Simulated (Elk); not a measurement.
# C: what the settings do to the optical spectrum

How far do the settings move the optical read-outs of C?

Main program and level: Elk 11.2.3 (patched build); DFT, PBE, all-electron APW+lo, Dirac cores, scalar-relativistic bands, independent-particle optical response without local fields.

Report form: the programs' logs are mostly left out.

## (1) Starting point

The structure is cubic, space group Fd-3m (No. 227). The conventional cell has a = 3.567 Å, b = 3.567 Å, c = 3.567 Å, α = 90.00°, β = 90.00°, γ = 90.00°. Nearest to C lie 4 C at 1.54 Å.

Structure file:

```cif
data_structure
_symmetry_space_group_name_H-M 'Fd-3m:1'
_symmetry_Int_Tables_number 227
_cell_length_a 3.5667
_cell_length_b 3.5667
_cell_length_c 3.5667
_cell_angle_alpha 90.000
_cell_angle_beta 90.000
_cell_angle_gamma 90.000
_cell_volume 45.37
loop_
_atom_site_label
_atom_site_type_symbol
_atom_site_symmetry_multiplicity
_atom_site_Wyckoff_symbol
_atom_site_fract_x
_atom_site_fract_y
_atom_site_fract_z
_atom_site_occupancy
C1 C 8 a 0.25000 0.25000 0.25000 1
```

## (2) Ground state

First the ground state: is it a metal or has it a gap?

This step: DFT, PBE, all-electron APW+lo, Dirac cores, scalar-relativistic bands, ground state (Elk 11.2.3 (patched build)).

File elk.in:

```
tasks
  0
  120

xctype
  20

nempty
  14

lorbcnd
  .true.

rgkmax
  7.0

swidth
  0.0018375

maxscl
  100

epsengy
  1e-05

sppath
  './'

avec
  0.000000000000 3.370080878874 3.370080878874
  3.370080878874 0.000000000000 3.370080878874
  3.370080878874 3.370080878874 0.000000000000

atoms
  1
  'C.in'
  2
  0.750000000000 0.750000000000 0.750000000000   0.000 0.000 0.000
  0.500000000000 0.500000000000 0.500000000000   0.000 0.000 0.000

ngridk
  17 17 17
```

Run with:

```
> OMP_NUM_THREADS=4 elk
```

Wall time 12 s (4 threads of Arm Neoverse V2, shared host); peak memory 0.1 GiB; 45 s of CPU time.

Read-outs, printed or worked out from the files:

```
total energy           : -76.20 Ha
Fermi energy           : 12.57 eV
DOS at the Fermi level : 2.00e-9 states/eV/cell
gap on the k-mesh      : 4.149 eV
direct gap on the mesh : 5.601 eV
```

There is a gap, 4.15 eV on this mesh (points off the mesh can give less), so no carriers' term is needed.

## (3) Independent particles

With the density converged, the vertical transitions are summed over the zone.

This step: DFT, PBE, all-electron APW+lo, Dirac cores, scalar-relativistic bands, independent-particle optical response without local fields (Elk 11.2.3 (patched build)).

Edit elk.in of step 2 so:

```diff
@@ -1,4 +1,6 @@
 tasks
-  0
-  120
+  121
+
+optcomp
+  1 1
 
@@ -17,9 +19,7 @@
 swidth
-  0.0018375
+  0.0073499
 
-maxscl
-  100
-
-epsengy
-  1e-05
+wplot
+  400 100 0
+  0.0 0.80849
```

Run with:

```
> OMP_NUM_THREADS=4 elk
```

Wall time 3.7 s (4 threads); peak memory 0.04 GiB.

Read-outs, printed or worked out from the files:

| Property | Result |
| --- | --- |
| electronic dielectric constant ε∞, mean over x, y and z (by symmetry where fewer were run) | 5.872 |
| main peak of Im epsilon, first axis | 11.08 eV |

The Im ε, E ∥ x has structure finer than the step of the table below, so its rows give means over 0.5 eV, whole bins alone (the curve runs from 0 to 21.9 eV). Peaks (eV: height): 11.11: 20.5, 11.72: 19.5.

Values under the direct gap are tails of Lorentzian lines. The Im ε, E ∥ x by photon energy; means over each step:

| photon energy (eV) | Im ε, E ∥ x |
| --- | --- |
| 0.5 | 0.00894 |
| 1.0 | 0.0182 |
| 1.5 | 0.0282 |
| 2.0 | 0.0395 |
| 2.5 | 0.0527 |
| 3.0 | 0.0689 |
| 3.5 | 0.0901 |
| 4.0 | 0.120 |
| 4.5 | 0.168 |
| 5.0 | 0.270 |
| 5.5 | 0.661 |
| 6.0 | 1.81 |
| 6.5 | 2.46 |
| 7.0 | 2.98 |
| 7.5 | 3.52 |
| 8.0 | 3.95 |
| 8.5 | 4.60 |
| 9.0 | 5.33 |
| 9.5 | 6.30 |
| 10.0 | 7.73 |
| 10.5 | 11.1 |
| 11.0 | 17.9 |
| 11.5 | 17.6 |
| 12.0 | 13.6 |
| 12.5 | 7.01 |
| 13.0 | 6.39 |
| 13.5 | 8.00 |
| 14.0 | 6.19 |
| 14.5 | 4.63 |
| 15.0 | 3.66 |
| 15.5 | 3.64 |
| 16.0 | 3.64 |
| 16.5 | 3.38 |
| 17.0 | 2.56 |
| 17.5 | 2.00 |
| 18.0 | 1.57 |
| 18.5 | 1.52 |
| 19.0 | 1.70 |
| 19.5 | 1.31 |
| 20.0 | 1.07 |
| 20.5 | 0.809 |
| 21.0 | 0.757 |
| 21.5 | 1.06 |

## (4) RPA with local fields

Local fields let the induced charge screen the field inside the cell, which as a rule lowers ε, most along directions where the density is uneven.

This step: DFT, PBE, all-electron APW+lo, Dirac cores, scalar-relativistic bands, RPA, optical limit (Elk 11.2.3 (patched build)).

Edit elk.in of step 3 so:

```diff
@@ -1,3 +1,9 @@
 tasks
-  121
+  320
+
+fxctype
+  1
+
+gmaxrf
+  2.2
```

Run with:

```
> OMP_NUM_THREADS=4 elk
```

Wall time 89 s (4 threads); peak memory 0.04 GiB.

Read-outs, printed or worked out from the files:

```
electronic dielectric constant ε∞, mean over x, y and z (by symmetry where fewer were run) : 5.715
main peak of Im epsilon, first axis                                                        : 11.09 eV
```

The runs together. Table of Im ε by photon energy; read off at these points:

| photon energy (eV) | base run | RPA with local fields |
| --- | --- | --- |
| 0.00 | 0 | - |
| 0.50 | 0.00892 | 0.00853 |
| 1.00 | 0.0182 | 0.0174 |
| 1.50 | 0.0282 | 0.0269 |
| 2.00 | 0.0394 | 0.0376 |
| 2.50 | 0.0526 | 0.0501 |
| 3.00 | 0.0687 | 0.0655 |
| 3.50 | 0.0897 | 0.0854 |
| 4.00 | 0.119 | 0.113 |
| 4.50 | 0.166 | 0.158 |
| 5.00 | 0.262 | 0.247 |
| 5.50 | 0.634 | 0.597 |
| 6.00 | 2.12 | 1.99 |
| 6.50 | 2.39 | 2.24 |
| 7.00 | 2.80 | 2.62 |
| 7.50 | 3.45 | 3.25 |
| 8.00 | 3.81 | 3.55 |
| 8.50 | 4.67 | 4.41 |
| 9.00 | 5.38 | 5.04 |
| 9.50 | 6.22 | 5.87 |
| 10.00 | 7.47 | 6.99 |
| 10.50 | 10.7 | 10.1 |
| 11.00 | 19.5 | 18.4 |
| 11.11 | 20.5 | 19.6 |
| 11.50 | 16.9 | 16.4 |
| 11.72 | 19.5 | 19.4 |
| 12.00 | 13.1 | 13.4 |
| 12.50 | 6.77 | 6.76 |
| 13.00 | 6.27 | 6.19 |
| 13.50 | 8.35 | 8.35 |
| 13.59 | 8.53 | 8.56 |
| 14.00 | 5.99 | 6.03 |
| 14.50 | 4.65 | 4.65 |
| 15.00 | 3.65 | 3.62 |
| 15.50 | 3.73 | 3.72 |
| 16.00 | 3.63 | 3.63 |
| 16.50 | 3.34 | 3.35 |
| 17.00 | 2.53 | 2.59 |
| 17.50 | 2.04 | 2.06 |
| 18.00 | 1.55 | 1.56 |
| 18.50 | 1.51 | 1.51 |
| 19.00 | 1.73 | 1.74 |
| 19.50 | 1.26 | 1.27 |
| 20.00 | 1.08 | 1.08 |
| 20.50 | 0.784 | 0.780 |
| 21.00 | 0.732 | 0.715 |
| 21.50 | 1.05 | 1.02 |

ε∞ goes from 5.87 to 5.71 and the main peak stays at 11.1 eV, at 6.3 times the base run's time with the bands' step included (this step alone took 89 s, against 3.7 s).

## (5) ALDA kernel

ALDA on top of RPA lets exchange and correlation respond too.

This step: DFT, PBE, all-electron APW+lo, Dirac cores, scalar-relativistic bands, linear-response TDDFT with the ALDA kernel, optical limit (Elk 11.2.3 (patched build)).

Edit elk.in of step 4 so:

```diff
@@ -4,3 +4,3 @@
 fxctype
-  1
+  3
```

Run with:

```
> OMP_NUM_THREADS=4 elk
```

Run time: 89 s. Hardware: 4 threads; peak memory 0.04 GiB; 5.5 min of CPU time.

This step gave:

```
electronic dielectric constant ε∞, mean over x, y and z (by symmetry where fewer were run) : 5.763
```

The Im ε has structure finer than the step of the table below, so its rows give means over 0.5 eV, whole bins alone (the curve runs from 0.0550 to 21.9 eV). Peaks (eV: height): RPA with local fields 11.11: 19.6, 11.72: 19.5, 13.59: 8.57; ALDA kernel 11.11: 19.9, 11.72: 19.5, 13.59: 8.57.

The runs together. Im ε against photon energy; means over each step:

| photon energy (eV) | RPA with local fields | ALDA kernel |
| --- | --- | --- |
| 0.5 | 0.00854 | 0.00866 |
| 1.0 | 0.0174 | 0.0177 |
| 1.5 | 0.0270 | 0.0274 |
| 2.0 | 0.0377 | 0.0383 |
| 2.5 | 0.0503 | 0.0510 |
| 3.0 | 0.0657 | 0.0667 |
| 3.5 | 0.0858 | 0.0871 |
| 4.0 | 0.114 | 0.116 |
| 4.5 | 0.159 | 0.162 |
| 5.0 | 0.255 | 0.260 |
| 5.5 | 0.622 | 0.634 |
| 6.0 | 1.70 | 1.73 |
| 6.5 | 2.31 | 2.36 |
| 7.0 | 2.79 | 2.85 |
| 7.5 | 3.31 | 3.38 |
| 8.0 | 3.69 | 3.77 |
| 8.5 | 4.33 | 4.41 |
| 9.0 | 4.99 | 5.10 |
| 9.5 | 5.94 | 6.05 |
| 10.0 | 7.25 | 7.39 |
| 10.5 | 10.4 | 10.6 |
| 11.0 | 17.0 | 17.3 |
| 11.5 | 17.2 | 17.3 |
| 12.0 | 13.8 | 13.7 |
| 12.5 | 7.01 | 7.01 |
| 13.0 | 6.31 | 6.34 |
| 13.5 | 7.99 | 8.00 |
| 14.0 | 6.23 | 6.22 |
| 14.5 | 4.63 | 4.63 |
| 15.0 | 3.63 | 3.65 |
| 15.5 | 3.63 | 3.64 |
| 16.0 | 3.64 | 3.65 |
| 16.5 | 3.39 | 3.39 |
| 17.0 | 2.61 | 2.60 |
| 17.5 | 2.02 | 2.02 |
| 18.0 | 1.59 | 1.58 |
| 18.5 | 1.53 | 1.53 |
| 19.0 | 1.71 | 1.71 |
| 19.5 | 1.32 | 1.32 |
| 20.0 | 1.07 | 1.07 |
| 20.5 | 0.806 | 0.807 |
| 21.0 | 0.740 | 0.746 |
| 21.5 | 1.03 | 1.04 |

Against “RPA with local fields”: ε∞ goes from 5.71 to 5.76 and the main peak stays at 11.1 eV, at about the same cost with the bands' step included (this step alone took 89 s, against 89 s).

## (6) The ladder

Times include the step that made the bands; memory is that of the last step alone.

Times are for 4 threads of Arm Neoverse V2, shared host. The series side by side:

| no. | run | electronic dielectric constant ε∞, mean over x, y and z (by symmetry where fewer were run) | main peak of Im epsilon, first axis (eV) | time | memory (GiB) |
| --- | --- | --- | --- | --- | --- |
| 1 | independent particles | 5.872 | 11.08 | 16 s | 0.04 |
| 2 | RPA with local fields | 5.715 | 11.09 | 1.7 min | 0.04 |
| 3 | ALDA kernel | 5.763 | 11.09 | 1.7 min | 0.04 |

## (7) What came out

| Item | Value |
| --- | --- |
| electronic dielectric constant ε∞, mean over x, y and z (by symmetry where fewer were run) (independent particles) | 5.87 |
| main peak of Im epsilon, first axis | 11.1 eV |

**Reading.** ε∞ moves most in “RPA with local fields” (-3 %) and “ALDA kernel, local fields included” (-2 %). On the mesh the gap is 4.15 eV and the least direct gap 5.60 eV, so on this mesh the band edges lie at different points. Across the runs of step 6 the electronic dielectric constant ε∞, mean over x, y and z (by symmetry where fewer were run) runs from 5.71 (RPA with local fields) to 5.87 (independent particles), while the wall time spans a factor of 6.3. In the base spectrum excitons and phonon-assisted transitions are missing, and so are local fields; PBE gaps are as a rule too small, which pulls the onset down and ε∞ up. The sum runs over mesh points, so small or evenly spaced maxima can still be ripples of the mesh.

[Machine, clock and banner lines and Python warnings are left out of the logs.]

[Logs are printed without paths, hosts, clocks, repeated set-up lines and the standing remarks that a program may print on its own settings, such as how far it seeks lower states.]

[Hosts, paths, dates, database ids (printed as entryN), source tags and the programs' standing remarks are cut or masked in the printed files.]
